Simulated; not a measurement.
# Charge state 0 of Si_i (8-fold void) in SiO2 (P3_221), part 2 of 2

How does the lattice of SiO2 (P3_221) respond to Si_i (8-fold void) at charge 0, and which states lie at the filling edge? The model is a cell of 72 host atoms with 1 Si put in.

Plane-wave PAW DFT, PBEsol; relaxation and single points of a defect supercell.

So far: The structure; Relaxing the atoms, PBEsol.

## 3. Levels and charges at this geometry

Level of this step: plane-wave PAW DFT, PBEsol; single point of a neutral defect supercell on the structure relaxed with PBEsol; PAW set soft_1.

The relaxed structure is kept and the sampling changed to a 2×2×2 shifted mesh. This run also reports how far each state near the gap is spread.

The sampling is now a 2×2×2 shifted mesh.

q0.point/input.yaml

```yaml
crystal:
  checkpoint: "../q0.relax.run"
  host: checkpoint
basis:
  ecutwfc: 420
  xc_grid: 2
hamiltonian:
  xc: pbesol
  pseudopotentials: { kind: paw, paw: { folder: soft_1 }, xc_functional: pbe }
kpoints:
  mp_grid: { grid: [2, 2, 2], shift: [0.5, 0.5, 0.5] }
scf:
  occupations: { method: fermi_dirac, width: 0.01 }
  max_iter: 60
output:
  forces: true
  eigenvalues: true
  charged_corrections:
    epsilon: [2.49, 2.49, 2.52]
    static_epsilon: [4.63, 4.63, 4.85]
    defect_position: [1.0, 0.173757, 0.416667]
  eigenstates: { localisation: true }
  populations: true
  band_densities: [{ bands: [v1, v1] }, { bands: [c1, c1] }]
  write_density: true
  write_potential: true
  volumetric_format: npy
  elf: true
checkpoint:
  read: "../q0.relax.run"
  write: "../q0.point.run"
  compress: false
  write_wavefunctions: false
  write_every: 100000
```

Run with:

```console
> dft run input.yaml --threads 4 --pin off --max-ram 7536MiB --backend cpu --events-out ev --progress --plain --runs-dir out
```

Numbers of over 12 decimals in the logs are rounded to 6 here.

Log:

```text
[...]
crystal.checkpoint: the structure is that of <dir>, a `relax` run, at its step 11: its result, under pbesol at a charge of 0 e; 73 atoms read, 0 with a starting moment; crystal.structure_sha256 for this input is
[...]
Crystal: 73 atoms, lattice volume = 923.038 Å³
Basis set: ecut = 420 eV, 18049 PW (Γ), exchange–correlation on 144×144×150 points (8 copies of the dense FFT grid, shifted against one another)
Bands: 267, of which v1, the nominal top of the filled ones, is band 194 counted from 1 (193 counted from 0)
Symmetry: 1 space group operations
[...]
k-points: 4 of 8 (time reversal used)
[...]
Stability of the state it starts from, as read at its close in the unpolarized treatment: not read negative (Ritz values of 1 − χ₀K, real part plus size of imaginary part, from 1.0 to 1.3, by its mixing steps under no symmetry)
[...]
iter 1 solved again at ethr=4.41e-7 eV; its pass at ethr=3.10e-3 eV (dr2=1.71e-3 eV) is discarded
[...]
SCF iter   5: F=-42534.937745 eV  HF=-42534.937745 eV  |F-HF|=3.59e-8  |Δ(HF+E_count)|=   1.88e-7  Δρ=3.52e-6  dr2=8.86e-8  ethr=2.58e-11  ⟨swp⟩=14.2  Hψ=8403  notcnv=0
SCF 1 converged in 5 iterations: F = -42534.937745 eV  dr2 = 8.86e-8
[...]
SCF converged after 5 iterations
Free energy (F): -42534.937745 eV
[...]
Internal energy: -42534.937745 eV  (E = F + TS)
E sigma→0 (E₀):  -42534.937745 eV
Fermi energy:    6.784552 eV
[...]
--- Forces (eV/Å), atoms counted from 1 ---
  atom   1  Si    -0.00608046    -0.00854660     0.01064510
  atom   2  Si    -0.00485547    -0.00059295    -0.00045906
  [... 1 atom left out ...]
  atom   4  O     -0.01203362     0.00815167     0.01518551
  [... 2 atoms left out ...]
  atom   7  O      0.00959616    -0.00899065     0.00228472
  [... 2 atoms left out ...]
  atom  10  Si    -0.00400615    -0.00105925    -0.00766100
  atom  11  Si    -0.00410876     0.00341323     0.00316095
  [... 3 atoms left out ...]
  atom  15  O      0.01596783     0.00094953    -0.00423266
  [... 23 atoms left out ...]
  atom  39  Si    -0.01771849     0.00989472    -0.00697751
  [... 5 atoms left out ...]
  atom  45  O      0.00399748     0.00064443    -0.01995011
  [... 7 atoms left out ...]
  atom  53  O      0.00775565     0.01372413    -0.00192166
  [... 5 atoms left out ...]
  atom  59  O      0.01075067    -0.02405765     0.01145591
  [... 13 atoms left out ...]
  atom  73  Si    -0.00898203     0.00702018    -0.00243523
  max |Σ_I F_I| component: 1.03e-4 eV/Å
--- Band table (eV) ---
[...]
[... further k-points left out ...]
--- Löwdin populations: 73 sites ---
  site symbol       q [e]
     0     Si      2.3253
     1     Si      2.2953
  [... 1 atom left out ...]
     3      O      6.6706
  [... 2 atoms left out ...]
     6      O      6.7490
  [... 2 atoms left out ...]
     9     Si      2.3256
    10     Si      2.5311
  [... 3 atoms left out ...]
    14      O      6.7268
  [... 23 atoms left out ...]
    38     Si      2.5297
  [... 5 atoms left out ...]
    44      O      6.7268
  [... 7 atoms left out ...]
    52      O      6.6708
  [... 5 atoms left out ...]
    58      O      6.7489
  [... 13 atoms left out ...]
    72     Si      3.5634
  spilling = 0.013868 (of n_electrons = 388.000000)
--- Band densities, each state counted as filled ---
  window                                       electrons  max residual (eV)  cut levels
  bands: [v1, v1]                               2.000000             3.3e-9           0
  bands: [c1, c1]                               2.000000             2.9e-4           0
```

The job ended after 91 s (4 threads of Arm Neoverse V1, shared host; peak memory 4.2 GiB; 5.9 min of CPU time).

Under PBEsol at a 2×2×2 shifted mesh the largest force component on this structure is 0.02 eV/Å.

States next to the filling edge at the first k-point, on the run's own zero (eigenstates.tsv). The participation number counts the atoms that a state is spread over, of 73; bands count from 0.

```tsv
spin	band	energy (eV)	occupation	participation	largest share on	share
both	188	2.476	2.00	19.6	O58	0.14
both	189	2.526	2.00	24.5	O17	0.11
both	190	2.663	2.00	9.7	O17	0.23
both	191	2.719	2.00	9.3	O58	0.23
both	192	3.585	2.00	7.1	Si73	0.30
both	193	5.416	2.00	6.2	Si73	0.35
both	194	8.169	0.00	5.9	Si73	0.38
both	195	8.772	0.00	9.1	Si73	0.29
both	196	9.162	0.00	67.4	Si73	0.03
both	197	9.777	0.00	56.7	O63	0.03
both	198	9.883	0.00	49.0	Si73	0.04
```

Under PBEsol at the first k-point of a 2×2×2 shifted mesh, the highest filled state is spread over 6 of 73 atoms, and the lowest empty one, 2.75 eV above it, is spread over 6 of 73 atoms.

Löwdin populations of the atoms near the centre, and their excess over far atoms of the same element, which can also hold differences between inequivalent host sites (the log counts sites from 0):

```tsv
atom	distance from the centre (Å)	electrons	excess
Si73	0.26	3.563	1.263
O53	2.10	6.671	-0.070
O4	2.10	6.671	-0.070
Si39	2.34	2.530	0.229
Si11	2.35	2.531	0.231
O59	2.49	6.749	0.008
O7	2.50	6.749	0.008
O45	2.78	6.727	-0.014
```

Smooth density of the highest filled band in the ab plane at fractional z = 0.417, through the centre, with atoms of O and Si within 0.45 Å of it.

Ten steps, logarithmic in the rise over the least value, from '_' (0.00 Å⁻³) to '@' (0.21 Å⁻³), each cell a mean:
```
________________..::..______......________--****--______
______________..::::____________________::##@@##==..____
________________....____________________::++++==..______
________________..__________________..::====..__________
__________________________________..::--==--..__________
__________________________________..::--::..____________
__________________________________......________________
________________________________________..______________
________________________....________..::::______________
____________________..::::::..______......______________
__________________..--====--..________..________________
__________________::**##++--..__________________________
______________--++##@@%%++::____________________________
____..::::..::##@@@@##++::..____________________________
__..--====--::**%%++__..____________________..__________
__--**####++--::--..______________________________....__
::**%%@@%%##++::________________________________..----::
==##@@@@@@%%++::______________________________..==++**++
++%%@@@@%%**--::..________________....__::::__--**%%%%**
++##%%##++==**++......________..::------**++::**%%@@@@**
--++++==--%%%%====::..______..::==**%%%%@@++==%%@@@@@@**
..::::..++##======::..______..--**@@@@@@##--**%%@@@@##==
______::--::::----..________::==**##====::==**####**==..
____________......__________..----::______::------::..__
```
Columns run along a (9.9 Å), rows up along b (9.9 Å). Atoms in or near the plane, at fractional coordinates: O at (0.33, 0.44), O at (0.23, 0.13), O at (0.30, 0.91), O at (0.20, 0.62), O at (0.80, 0.42), O at (0.67, 0.11), O at (0.78, 0.90), O at (0.70, 0.61), Si at (0.00, 0.20).

Smooth density of the lowest empty band in the ab plane at fractional z = 0.417, through the centre, with atoms of O and Si within 0.45 Å of it.

Values in Å⁻³, 13 rows by 16 columns, each cell a mean:
```
0.00 0.00 0.00 0.00 0.00 0.00 0.00 0.00 0.00 0.00 0.00 0.00 0.01 0.02 0.00 0.01
0.00 0.00 0.00 0.00 0.00 0.00 0.00 0.00 0.00 0.00 0.00 0.01 0.01 0.01 0.00 0.00
0.00 0.00 0.00 0.00 0.00 0.00 0.00 0.00 0.00 0.00 0.00 0.00 0.00 0.00 0.00 0.00
0.00 0.00 0.00 0.00 0.00 0.00 0.00 0.00 0.00 0.00 0.00 0.00 0.00 0.00 0.00 0.00
0.00 0.00 0.00 0.01 0.00 0.00 0.00 0.00 0.00 0.00 0.00 0.00 0.00 0.00 0.00 0.00
0.00 0.00 0.01 0.02 0.00 0.00 0.00 0.00 0.00 0.00 0.00 0.00 0.00 0.00 0.00 0.00
0.00 0.00 0.01 0.01 0.01 0.02 0.02 0.01 0.00 0.00 0.00 0.00 0.00 0.00 0.00 0.00
0.02 0.04 0.04 0.01 0.06 0.05 0.01 0.00 0.00 0.00 0.00 0.00 0.01 0.02 0.00 0.01
0.14 0.13 0.06 0.01 0.00 0.00 0.00 0.00 0.00 0.00 0.00 0.00 0.01 0.01 0.03 0.07
0.15 0.07 0.01 0.00 0.00 0.00 0.00 0.00 0.00 0.00 0.00 0.00 0.00 0.03 0.10 0.19
0.06 0.04 0.01 0.01 0.00 0.00 0.00 0.00 0.00 0.00 0.00 0.03 0.01 0.04 0.07 0.06
0.14 0.04 0.01 0.03 0.01 0.00 0.00 0.00 0.00 0.01 0.03 0.07 0.00 0.01 0.02 0.12
0.03 0.01 0.00 0.00 0.00 0.00 0.00 0.00 0.00 0.01 0.00 0.00 0.00 0.00 0.03 0.06
```
Columns run along a (9.9 Å), rows up along b (9.9 Å). Atoms in or near the plane, at fractional coordinates: O at (0.33, 0.44), O at (0.23, 0.13), O at (0.30, 0.91), O at (0.20, 0.62), O at (0.80, 0.42), O at (0.67, 0.11), O at (0.78, 0.90), O at (0.70, 0.61), Si at (0.00, 0.20).

ELF in the ab plane at fractional z = 0.417, through the centre, with atoms of O and Si within 0.45 Å of it. It is the smooth field of the valence electrons, not physical close to the nuclei.

Values, 13 rows by 16 columns, each cell a mean:
```
0.01 0.05 0.14 0.43 0.72 0.75 0.73 0.11 0.04 0.14 0.17 0.52 0.74 0.77 0.45 0.04
0.02 0.04 0.18 0.68 0.70 0.73 0.36 0.02 0.01 0.03 0.27 0.76 0.69 0.70 0.22 0.02
0.02 0.02 0.15 0.45 0.49 0.29 0.07 0.02 0.02 0.03 0.29 0.57 0.49 0.23 0.06 0.02
0.00 0.02 0.18 0.48 0.60 0.31 0.05 0.01 0.01 0.03 0.18 0.46 0.59 0.30 0.04 0.01
0.01 0.26 0.71 0.66 0.74 0.31 0.05 0.03 0.01 0.24 0.70 0.66 0.75 0.32 0.03 0.01
0.05 0.61 0.81 0.72 0.48 0.33 0.48 0.32 0.03 0.55 0.81 0.72 0.50 0.22 0.22 0.07
0.04 0.33 0.46 0.37 0.59 0.71 0.83 0.49 0.03 0.32 0.49 0.39 0.56 0.75 0.73 0.20
0.02 0.05 0.10 0.40 0.72 0.63 0.68 0.14 0.01 0.04 0.15 0.63 0.66 0.72 0.61 0.07
0.12 0.31 0.34 0.29 0.58 0.48 0.13 0.02 0.02 0.03 0.19 0.62 0.72 0.54 0.13 0.06
0.33 0.79 0.76 0.34 0.40 0.26 0.05 0.02 0.01 0.02 0.13 0.32 0.34 0.15 0.19 0.27
0.70 0.80 0.44 0.66 0.79 0.52 0.06 0.01 0.02 0.24 0.62 0.75 0.57 0.28 0.73 0.64
0.59 0.27 0.67 0.70 0.72 0.33 0.06 0.02 0.16 0.74 0.65 0.65 0.43 0.59 0.88 0.78
0.07 0.25 0.64 0.58 0.38 0.47 0.50 0.10 0.24 0.75 0.74 0.50 0.31 0.36 0.26 0.19
```
Columns run along a (9.9 Å), rows up along b (9.9 Å). Atoms in or near the plane, at fractional coordinates: O at (0.33, 0.44), O at (0.23, 0.13), O at (0.30, 0.91), O at (0.20, 0.62), O at (0.80, 0.42), O at (0.67, 0.11), O at (0.78, 0.90), O at (0.70, 0.61), Si at (0.00, 0.20).

## 4. What came out

* charge: 0
* total moment: none, the run has no spin polarisation
* energy gained in the first finished relaxation of this state as set up: 6.49 eV, from the start as set up
* largest displacement from the places given at the start: 0.44 Å
* neighbours of Si73: O 1.94, O 1.94, Si 2.40, Si 2.40, O 2.67, O 2.67 Å
* highest filled state at the first k-point: spread over 6 of 73 atoms
* lowest empty state at the first k-point: 2.75 eV above it, spread over 6 of 73 atoms

**Reading.** At charge 0 the cell relaxes by 6.49 eV from its start (a figure that depends in part on that start) in its first finished relaxation; after the last one (PBEsol) atoms stand up to 0.44 Å from the places given at the start; at the first k-point the highest filled state is spread over 6 of 73 atoms and the lowest empty one lies 2.75 eV above it. The energy fell by 6.488 eV from the randomly displaced start; against the sites as typed, O15 ends farthest off, by 0.44 Å, once the mean shift is taken out. Keep in mind: PBEsol makes the gap too small and tends to spread out bound carriers.

[Logs are printed without paths, hosts, clocks, repeated set-up lines and the standing remarks that a program may print on its own settings, such as how far it seeks lower states.]

[Hosts, paths, dates, database ids (printed as entryN), source tags and the programs' standing remarks are cut or masked in the printed files.]

[A defect's name tells the site on which it was built; relaxed atoms can leave that site.]

[For some hosts the program warned that the k-mesh of the response run may be too coarse for force constants and the static dielectric constant; such warnings are not shown here.]
